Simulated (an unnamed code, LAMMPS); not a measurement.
# Localised basis functions on aqueous H3O+ and Cl-, 2.6 mol of acid per kg of water at 280 K (207 atoms)

Wanted: errors and times of a linear-scaling basis for aqueous H3O+ and Cl-, 2.6 mol of acid per kg of water at 280 K (207 atoms). A setting counts as converged where the r.m.s. difference of forces stays under 1 % of the r.m.s. force.

Main program and level: unnamed code; Kohn-Sham DFT, PBE+D4, PAW (set soft_2), plane waves.

### 1. The starting structure

The cell holds 207 atoms: 67 O, 137 H and 3 Cl. Its edges and angles: a = 12.793 Å, b = 12.793 Å, c = 12.793 Å, α = 90.0°, β = 90.0°, γ = 90.0°. 64 H2O, 3 H3O+, 3 Cl- placed at random, at 1.04 g/cm³; overlaps pushed apart, then 10 ps at 420 K with Joung-Cheatham ions (J. Phys. Chem. B 112, 9020 (2008)); MMFF94 bonds, angles, torsions, charges and radii (Halgren, J. Comput. Chem. 17, 490 (1996)) in harmonic and 12-6 forms; SPC/E water (Berendsen, Grigera and Straatsma, J. Phys. Chem. 91, 6269 (1987)). Snapshot after 20 ps at 280 K and fixed volume.

Limits known from the start: The network of contacts between molecules at the start is that of the classical potential that made the cell, and needn't be the one that DFT or experiment would give. The density was typed from a rule of thumb and may lie off the real one at this temperature. Sampling is at Γ alone, for a cell whose shortest periodic width is 13 Å.

### 2. The classical run that made the cell

A classical potential makes the cell.

This step: classical MD, Joung-Cheatham ions (J. Phys. Chem. B 112, 9020 (2008)); MMFF94 bonds, angles, torsions, charges and radii (Halgren, J. Comput. Chem. 17, 490 (1996)) in harmonic and 12-6 forms; SPC/E water (Berendsen, Grigera and Straatsma, J. Phys. Chem. 91, 6269 (1987)) (LAMMPS 22 Jul 2025 - Update 4).

in.lmp reads:

```
# aqueous H3O+ and Cl-, 2.6 mol of salt per kg of water
units real
atom_style full
boundary p p p
bond_style harmonic
angle_style harmonic
dihedral_style opls
improper_style harmonic
special_bonds lj 0 0 0.5 coul 0 0 0.75
read_data data.lmp
neigh_modify delay 0 every 1 check yes one 4000
comm_modify cutoff 12.0
timestep 0.5
thermo_style custom step time temp pe press density
thermo_modify norm yes
# push overlapping molecules apart
pair_style soft 2.6
pair_coeff * * 0.0
variable a equal ramp(1,60)
fix ad all adapt 1 pair soft a * * v_a
velocity all create 420 785811 mom yes dist gaussian
fix lim all nve/limit 0.03
fix lan all langevin 420 420 50 785812 zero yes
thermo 1000
run 3000 post no
unfix ad
pair_style lj/cut/coul/long 9.0
pair_modify mix arithmetic tail yes
pair_coeff 1 1 0.0763 3.3270   # O
pair_coeff 2 2 0.0100 1.2000   # H
pair_coeff 3 3 0.1553 3.1660   # O
pair_coeff 4 4 0.0000 1.0000   # H
pair_coeff 5 5 0.0128 4.8305   # Cl
kspace_style pppm 1.0e-4
# [... 18 lines left out ...]
compute msd all msd com yes
thermo 5000
fix md all nvt temp 280 280 100
run 20000 post no
print "== T280: mean square displacement over the hold $(c_msd[4]:%.2f) A^2"
unfix md
uncompute msd
write_dump all custom T280.dump id type xs ys zs modify sort id
```

Run with:

```
> lmp -in in.lmp -log none -nocite
```

Numbers of over 12 decimals in the logs are rounded to 6 here.

The program printed:

```text
LAMMPS (22 Jul 2025 - Update 4)
Reading data file ...
  orthogonal box = (0 0 0) to (12.79312 12.79312 12.79312)
  207 atoms
  orthogonal box = (0 0 0) to (12.79312 12.79312 12.79312)
  137 bonds
  73 angles
   Step          Time           Temp          PotEng         Press         Density
         0   0              420            0.232243       9661.7274      1.0440002
      1000   500            384.82645      0.96123189     38215.384      1.0440002
      2000   1000           403.53109      0.76471921     41726.703      1.0440002
      3000   1500           379.93827      0.84625239     39757.893      1.0440002
[... 29 lines left out ...]
10000 steps with 207 atoms
   Step          Time           Temp          PotEng         Press         Density
[... 4 lines left out ...]
5000 steps with 207 atoms
   Step          Time           Temp          PotEng         Press         Density
[... 2 lines left out ...]
     25000   24000          252.61137     -6.1039047      30.726481      1.0440002
     30000   29000          292.337       -6.1487888     -140.19064      1.0440002
     35000   34000          288.87493     -6.0985185     -1735.1687      1.0440002
     37000   36000          279.98691     -6.0395009     -325.58734      1.0440002
20000 steps with 207 atoms
== T280: mean square displacement over the hold 13.47 A^2
```

The input also reads data.lmp (atoms, bonds and types; not printed here).

### 3. Plane-wave single point

The first run uses the default basis; a harder plane-wave run follows as the reference for the support functions.

input.yaml reads:

```yaml
crystal:
  lattice:
    - [12.79312, 0.0, 0.0]
    - [0.0, 12.79312, 0.0]
    - [0.0, 0.0, 12.79312]
  atoms:
    - { symbol: O, position: [0.86686, 0.75376, 0.7491] }
    - { symbol: H, position: [0.90837, 0.81945, 0.76697] }
    - { symbol: H, position: [0.7996, 0.7561, 0.7899] }
    - { symbol: H, position: [0.82302, 0.76296, 0.68447] }
    - { symbol: O, position: [0.46715, 0.55605, 0.18145] }
    - { symbol: H, position: [0.5013, 0.48622, 0.17071] }
    - { symbol: H, position: [0.5228, 0.59637, 0.14681] }
    - { symbol: H, position: [0.40746, 0.54183, 0.13266] }
    - { symbol: O, position: [0.82716, 0.30629, 0.93995] }
    - { symbol: H, position: [0.7629, 0.33572, 0.9246] }
    - { symbol: H, position: [0.85541, 0.28467, 0.87152] }
    - { symbol: H, position: [0.80836, 0.2319, 0.96658] }
    - { symbol: O, position: [0.34244, 0.06378, 0.7101] }
    - { symbol: H, position: [0.32914, 0.99121, 0.68428] }
    - { symbol: H, position: [0.38816, 0.10158, 0.6592] }
    - { symbol: O, position: [0.44927, 0.42325, 0.0148] }
    - { symbol: H, position: [0.4232, 0.35104, 0.02948] }
    - { symbol: H, position: [0.51433, 0.4192, 0.97165] }
    - { symbol: O, position: [0.13393, 0.39514, 0.51723] }
    - { symbol: H, position: [0.18295, 0.41899, 0.57324] }
    - { symbol: H, position: [0.13841, 0.4438, 0.45622] }
    - { symbol: O, position: [0.90865, 0.94715, 0.82964] }
    - { symbol: H, position: [0.84412, 0.96706, 0.869] }
    - { symbol: H, position: [0.94988, 0.01144, 0.81298] }
    - { symbol: O, position: [0.66562, 0.60488, 0.14433] }
    - { symbol: H, position: [0.68738, 0.66219, 0.19283] }
    - { symbol: H, position: [0.72605, 0.55684, 0.13201] }
    - { symbol: O, position: [0.06941, 0.07476, 0.15816] }
    - { symbol: H, position: [0.02502, 0.06113, 0.22103] }
    - { symbol: H, position: [0.06123, 0.01602, 0.10725] }
    - { symbol: O, position: [0.02597, 0.11835, 0.80924] }
    - { symbol: H, position: [0.08198, 0.11421, 0.8636] }
    [... 169 atom lines left out ...]
    - { symbol: O, position: [0.24931, 0.54418, 0.07946] }
    - { symbol: H, position: [0.19168, 0.49228, 0.06968] }
    - { symbol: H, position: [0.22209, 0.6162, 0.06597] }
    - { symbol: Cl, position: [0.64142, 0.85207, 0.27393] }
    - { symbol: Cl, position: [0.50199, 0.73529, 0.60393] }
    - { symbol: Cl, position: [0.89432, 0.52218, 0.18805] }
kpoints:
  mp_grid: { grid: [1, 1, 1] }
hamiltonian:
  xc: pbe
  dispersion: d4
scf:
  occupations: { method: gaussian, width: 0.05 }
output:
  forces: true
  stress: true
  populations: intrinsic
  dos:
    method: { smearing: { sigma: 0.15 } }
    de: 0.1
    projected: { site_lists: { Cl: [Cl], H: [H], O: [O] } }
  eigenvalues: true
  write_density: true
  write_potential: true
  volumetric_format: npy
  elf: true
```

Run with:

```
> dft run input.yaml --threads 8 --pin off --max-ram 15872MiB --backend cpu --events-out ev --progress --plain --runs-dir out
```

The program printed:

```text
Engine: dft, x86_64-unknown-linux-gnu
Pseudopotentials: kind: paw
Pseudopotential: O, paw, valence charge 6, recommended cutoff 420 eV (normal), O.paw
Pseudopotential: H, paw, valence charge 1, recommended cutoff 420 eV (normal), H.paw
Pseudopotential: Cl, paw, valence charge 7, recommended cutoff 420 eV (normal), Cl.paw
[... 5 lines on functional and potentials left out ...]
Crystal: 207 atoms, lattice volume = 2093.772 Å³
Basis set: ecut = 420 eV, 40843 PW (Γ), exchange–correlation on 180×180×180 points (8 copies of the dense FFT grid, shifted against one another)
Bands: 487, of which v1, the nominal top of the filled ones, is band 280 counted from 1 (279 counted from 0)
Symmetry: 1 space group operations
Space group: P1 (ITA 1), of the structure as read, at distance tolerance 1.3e-4 Å
k-points: 1
[... 7 lines on functional and potentials left out ...]
Initial density: superposition of atomic densities (neutral atoms: chi_scale 0, normalization atom), corrected by the library's trained network
Initial wavefunctions: pseudopotential atomic-orbital guess
Functional: x = pbe(κ = 0.804, μ = 0.219515), c = pbe(β = 0.066725)
SCF iter   1: F=—  HF=-43466.770796 eV  |F-HF|=—  |Δ(HF+E_count)|=         —  Δρ=2.97e-3  dr2=2.75e-1  ethr=1.77e-3  ⟨swp⟩=6.0  Hψ=2289  notcnv=0  defer=81
preconditioner: auto → Resta (q_TF=auto, 2.190 Å⁻¹)  ε∞=2.2  [insulator: Δε(μ)=3.822 eV  Ē_g=17.437 eV  σ=0.050 eV  W_gap=1.00  n_scr=364 (ndim 8)  ℏωp=19.1 eV  f_vac=0.262  D(μ)=0.00/eV (n_scr^D=0)  ε∞_Penn≈2.2]
SCF iter   2: F=—  HF=-43466.638072 eV  |F-HF|=—  |Δ(HF+E_count)|=   1.33e-1  Δρ=1.51e-3  dr2=6.46e-2  ethr=4.91e-5  ⟨swp⟩=2.0  Hψ=708  notcnv=0  defer=200
SCF iter   3: F=—  HF=-43466.593561 eV  |F-HF|=—  |Δ(HF+E_count)|=   4.45e-2  Δρ=7.71e-4  dr2=1.72e-2  ethr=1.15e-5  ⟨swp⟩=2.0  Hψ=571  notcnv=0  defer=200
SCF iter   4: F=—  HF=-43466.588104 eV  |F-HF|=—  |Δ(HF+E_count)|=   5.46e-3  Δρ=2.30e-4  dr2=1.21e-3  ethr=3.07e-6  ⟨swp⟩=2.0  Hψ=568  notcnv=0  defer=200
SCF iter   5: F=—  HF=-43466.588087 eV  |F-HF|=—  |Δ(HF+E_count)|=   1.70e-5  Δρ=1.05e-4  dr2=1.94e-4  ethr=2.16e-7  ⟨swp⟩=2.0  Hψ=567  notcnv=0  defer=200
SCF iter   6: F=—  HF=-43466.588063 eV  |F-HF|=—  |Δ(HF+E_count)|=   2.40e-5  Δρ=3.76e-5  dr2=2.21e-5  ethr=3.47e-8  ⟨swp⟩=2.0  Hψ=567  notcnv=0  defer=200
SCF iter   7: F=—  HF=-43466.588341 eV  |F-HF|=—  |Δ(HF+E_count)|=   2.78e-4  Δρ=9.65e-6  dr2=1.72e-6  ethr=3.95e-9  ⟨swp⟩=2.0  Hψ=767  notcnv=0  defer=200
SCF iter   8: F=—  HF=-43466.588342 eV  |F-HF|=—  |Δ(HF+E_count)|=   1.11e-6  Δρ=4.89e-6  dr2=4.05e-7  ethr=3.07e-10  ⟨swp⟩=3.0  Hψ=568  notcnv=0  defer=200
SCF iter   9: F=-43466.588342 eV  HF=-43466.588342 eV  |F-HF|=2.49e-9  |Δ(HF+E_count)|=   9.24e-9  Δρ=1.18e-6  dr2=2.48e-8  ethr=1.79e-11  ⟨swp⟩=19.0  Hψ=4229  notcnv=0
SCF 1 converged in 9 iterations: F = -43466.588342 eV  dr2 = 2.48e-8
  greatest PAW one-centre occupation: 0.906 electrons in one spin orbital (limit 2), on the Cl atom at site 204 (counted from 0), in its partial waves of l = 0
WARN: The input density's exchange-correlation potential varies sharply where the density is thin. Do not read a vacuum level from v_tot or v_xc, or from such a field of the output density. On a cell that repeats whose density bears no net charge and no dipole along the vacuum's axis use v_es (v_loc + v_h of the components); [...]
SCF converged after 9 iterations
Free energy (F): -43466.588342 eV
Harris-Foulkes:  -43466.588342 eV  (|F-HF|=2.49e-9)
Internal energy: -43466.588342 eV  (E = F + TS)
E sigma→0 (E₀):  -43466.588342 eV
Fermi energy:    0.113812 eV
--- Per-component energies (eV) ---
  E_band       = -5289.837374
  E_kinetic    = 14045.998685
  E_local      = -44063.955084  (includes V_loc(G=0)·N_el)
  E_nonlocal   = 3537.180758
  E_hartree    = 15936.190273
  E_xc         = -6424.933508
  E_vxc        = -8166.728196  (∫ρ·V_xc dr)
  E_paw        = -12677.394745  (= ΣΔE_a)
  E_vpaw       = -2514.719205  (= ΣTr[D̂ρ^β])
  E_aug_tail   = 0.009546  (compensation charges beyond the density's cutoff)
  E_ewald      = -13813.227482
  E_disp       = -6.456785  (pairwise vdW)
  E_smearing   = -0.000000  (= −TS)
  E_closure    = -0.000000  (closes the sum)
  Σ components = -43466.588342   (vs F -43466.588342, Δ=0.00e0)
--- Forces (eV/Å), atoms counted from 1 ---
  atom   1  O     -1.23215900    -0.62634562    -0.28542114
  atom   2  H     -0.58238167     0.45342066     0.08683326
  atom   3  H      0.51442631     0.31140345     1.50753377
  atom   4  H      1.19025563     0.63891647    -0.99624447
  atom   5  O     -0.66194335    -0.99840213    -0.30246520
  atom   6  H      0.44743117    -1.25574118     0.78628107
  atom   7  H      0.59884039     0.93540832    -0.40826096
  atom   8  H     -0.48253079     0.58199943    -0.29922247
  atom   9  O      2.27655600    -2.78794808     1.71938356
  atom  10  H     -3.58897608     2.00342653    -0.63161203
  atom  11  H      0.37199792    -0.08319393    -1.63492803
  atom  12  H      0.39028929     0.85161545     0.03893173
  atom  13  O      0.23640365    -0.01477486     0.76666301
  atom  14  H      0.39010331     0.47506881    -0.17885890
[...]
atom 206  Cl     0.11105189    -0.18439515    -0.02776040
  atom 207  Cl     0.00067188     0.24335789     0.02849618
  max |Σ_I F_I| component: 4.10e-5 eV/Å
--- Stress (GPa, compression-positive) ---
       -2.268292       0.069837      -0.133378
        0.069837      -1.968552      -0.007430
       -0.133378      -0.007430      -2.526122
  P = ⅓ Tr σ = -2.2543 GPa (-22.543 kbar)
--- Band table (eV) ---
  k-point 0: bands = ["-24.5754", "-24.5749", "-24.1557", "-22.0030", [... 471 levels ...], "11.0958", "11.1236", "11.1585", "11.1758", "11.2154", "11.2471", "11.2844", "11.3203", "11.3613", "11.3902", "11.4007", "11.4190"]
--- intrinsic populations: 207 sites ---
  site symbol       q [e]
     0      O      6.5588
     1      H      0.5834
     2      H      0.5715
[...]
206     Cl      7.5303
  spilling = 0.000000 (of n_electrons = 560.000000)
```

Elapsed: 16 s, on 8 threads of Intel Xeon Platinum 8375C at 2.90GHz (Ice Lake), shared host; peak memory 3.1 GiB; 1.9 min of CPU time.

The program notes that the exchange-correlation potential is rough where the density is thin.

Numbers from this run:

| Quantity | Value |
| --- | --- |
| free energy | -43466.5883 eV |
| free energy per atom | -209.9835 eV/atom |
| SCF cycles | 9 |
| pressure | -2.254 GPa |
| r.m.s. force component | 0.5784 eV/Å |
| longest force | 4.159 eV/Å |
| Fermi energy | 0.1138 eV |
| gap (highest filled to lowest empty level) | 3.735 eV |

The r.m.s. force component of 0.58 eV/Å sets the scale for the differences below.

### 4. Plane waves at 750 eV (750 eV)

A harder cutoff gives the support functions a reference with less basis error.

input.yaml, the sections that differ from step 3:

```yaml
output:
  forces: true
  eigenvalues: true
basis:
  ecutwfc: "750 eV"
# crystal, kpoints, hamiltonian, scf: as in step 3
```

The program printed:

```text
[...]
Crystal: 207 atoms, lattice volume = 2093.772 Å³
Basis set: ecut = 750 eV, 97569 PW (Γ), exchange–correlation on 240×240×240 points (8 copies of the dense FFT grid, shifted against one another)
Bands: 487, of which v1, the nominal top of the filled ones, is band 280 counted from 1 (279 counted from 0)
Symmetry: 1 space group operations
[...]
k-points: 1
[...]
SCF iter   1: F=—  HF=-43467.825844 eV  |F-HF|=—  |Δ(HF+E_count)|=         —  Δρ=3.20e-3  dr2=2.79e-1  ethr=1.77e-3  ⟨swp⟩=6.0  Hψ=2296  notcnv=0  defer=85
[...]
SCF iter   3: F=—  HF=-43467.653861 eV  |F-HF|=—  |Δ(HF+E_count)|=   4.25e-2  Δρ=7.82e-4  dr2=1.71e-2  ethr=1.16e-5  ⟨swp⟩=2.0  Hψ=571  notcnv=0  defer=38
automatic band count: iteration 3 solves 325 bands in place of 487: the levels show a gap, and the empty bands left out lie too high to hold charge; the band table lists the bands solved (type scf.n_extra_bands for more)
SCF iter   4: F=—  HF=-43467.648533 eV  |F-HF|=—  |Δ(HF+E_count)|=   5.33e-3  Δρ=2.30e-4  dr2=1.21e-3  ethr=3.06e-6  ⟨swp⟩=2.0  Hψ=568  notcnv=0  defer=38
[...]
SCF iter   9: F=-43467.648613 eV  HF=-43467.648613 eV  |F-HF|=3.35e-9  |Δ(HF+E_count)|=   4.70e-9  Δρ=1.15e-6  dr2=2.39e-8  ethr=1.79e-11  ⟨swp⟩=14.0  Hψ=1662  notcnv=0
SCF 1 converged in 9 iterations: F = -43467.648613 eV  dr2 = 2.39e-8
[...]
SCF converged after 9 iterations
Free energy (F): -43467.648613 eV
[...]
Internal energy: -43467.648613 eV  (E = F + TS)
E sigma→0 (E₀):  -43467.648613 eV
Fermi energy:    0.113585 eV
[...]
Σ components = -43467.648613   (vs F -43467.648613, Δ=0.00e0)
--- Forces (eV/Å), atoms counted from 1 ---
  atom   1  O     -1.24771907    -0.61050272    -0.28682891
  atom   2  H     -0.59272320     0.43988175     0.08311596
  atom   3  H      0.52959941     0.31120432     1.50013035
  atom   4  H      1.20112376     0.63785389    -0.98305210
[...]
atom 207  Cl     0.00086944     0.24264644     0.02809452
  max |Σ_I F_I| component: 6.32e-5 eV/Å
--- Band table (eV) ---
[...]
```

Elapsed: 17 s, on 8 threads; peak memory 6.2 GiB; 2.1 min of CPU time.

Forces differ from the reference by 10 meV/Å r.m.s., 1.8 % of their size, over a tolerance of 1 %; the energy by -5.1 meV/atom. This is the tighter run, so the reference isn't converged in this setting (nor is this run shown to be).

### 5. Support functions medium

With localised support functions most steps grow linearly with size, though the diagonalisation grows faster unless the density matrix is cut; this run measures error and cost at this size. Besides, the program derives a nominal cutoff of 464 eV for this run, against the reference's 750.

This step: Kohn-Sham DFT, PBE+D4, PAW (set soft_2), localised support functions (medium) (unnamed code).

input.yaml, the sections that differ from step 4:

```yaml
scf:
  occupations: { method: gaussian, width: 0.05 }
  eigensolver: { kind: { support_functions: { accuracy: medium } } }
  max_iter: 150
# crystal, kpoints, hamiltonian, output: as in step 4
# basis: removed
```

The program printed:

```text
Warning: scf.eigensolver.kind.support_functions: disabling space-group detection — the functions' gradient is summed over unrotated k-points, so no spatial operation reduces the k-mesh or symmetrises the density; time reversal is kept, so that k and −k are solved as one point where they differ and the mesh holds both, and exact exchange and, on two spinor components, a DFT+U term hold to it where the run has them: [...]
Warning: basis.ecutwfc = 464 eV, auto-derived: no grid that the accuracy of the support functions lays serves the files at the lower one that their records recommend; a deck with other species or settings can derive another value
settings of this run that can trade accuracy for cost: scf.eigensolver.kind.support_functions [...]
[...]
Crystal: 207 atoms, lattice volume = 2093.772 Å³
Basis set: ecut = 464 eV, 47401 PW (Γ), exchange–correlation on 180×180×180 points (8 copies of the dense FFT grid, shifted against one another)
Bands: 336, of which v1, the nominal top of the filled ones, is band 280 counted from 1 (279 counted from 0)
Symmetry: 1 space group operations
k-points: 1
[...]
SCF iter   1: F=—  HF=-43460.246726 eV  |F-HF|=—  |Δ(HF+E_count)|=         —  Δρ=9.41e-2  dr2=1.54e2  ethr=1.00e-1
[...]
SCF iter  11: F=—  HF=-43467.780068 eV  |F-HF|=—  |Δ(HF+E_count)|=   2.27e-3  Δρ=1.35e-5  dr2=6.68e-6  ethr=6.76e-9  κ⁻¹=4.6e-6(r=7)
SCF iter  12: F=-43467.780070 eV  HF=-43467.780070 eV  |F-HF|=2.98e-7  |Δ(HF+E_count)|=   2.09e-6  Δρ=5.03e-6  dr2=1.01e-6  ethr=1.19e-9
SCF 1 converged in 12 iterations: F = -43467.798059 eV  dr2 = 1.01e-6
[...]
SCF converged after 12 iterations
Stability not checked: this state was not tested for a lower state beside it, because the mixer in use, unlike msr1, does not test its closes by its own steps (another_mixer; see scf.mixing.algorithm and scf.lower_state_search)
Free energy (F): -43467.798059 eV
[...]
Internal energy: -43467.798059 eV  (E = F + TS)
E sigma→0 (E₀):  -43467.798059 eV
Fermi energy:    0.113425 eV
[...]
Σ components = -43467.798059   (vs F -43467.798059, Δ=0.00e0)
--- Forces (eV/Å), atoms counted from 1 ---
  atom   1  O     -1.25035737    -0.60878446    -0.28675248
  atom   2  H     -0.59378622     0.43813201     0.08274883
  atom   3  H      0.53194300     0.31139573     1.49820602
  atom   4  H      1.20265774     0.63758801    -0.98027396
[...]
atom 207  Cl     0.00071172     0.24270979     0.02813255
  max |Σ_I F_I| component: 6.99e-3 eV/Å
--- Band table (eV) ---
[...]
```

Elapsed: 51 s, on 8 threads; peak memory 4.9 GiB.

The program notes that the band table was not solved further than the SCF left it and it switched symmetry off.

Keys that differ from the reference: basis.ecutwfc removed, support_functions.accuracy = "medium" and scf.max_iter = 150.

Forces differ from the reference by 1.9 meV/Å r.m.s., 0.33 % of their size, within a tolerance of 1 %; the energy by -0.72 meV/atom. It took 3.0 times the reference's time (shared host, so rough).

[end of part 1 of 3]

[Logs are printed without paths, hosts, clocks, repeated set-up lines and the standing remarks that a program may print on its own settings, such as how far it seeks lower states.]

[Hosts, paths, dates, database ids (printed as entryN), source tags and the programs' standing remarks are cut or masked in the printed files.]

[The MMFF94 radii named for the starting cell were scaled by 0.96; in molecules described by MMFF94, hydrogen bound to N, O or S took a small fixed 12-6 site in their place.]
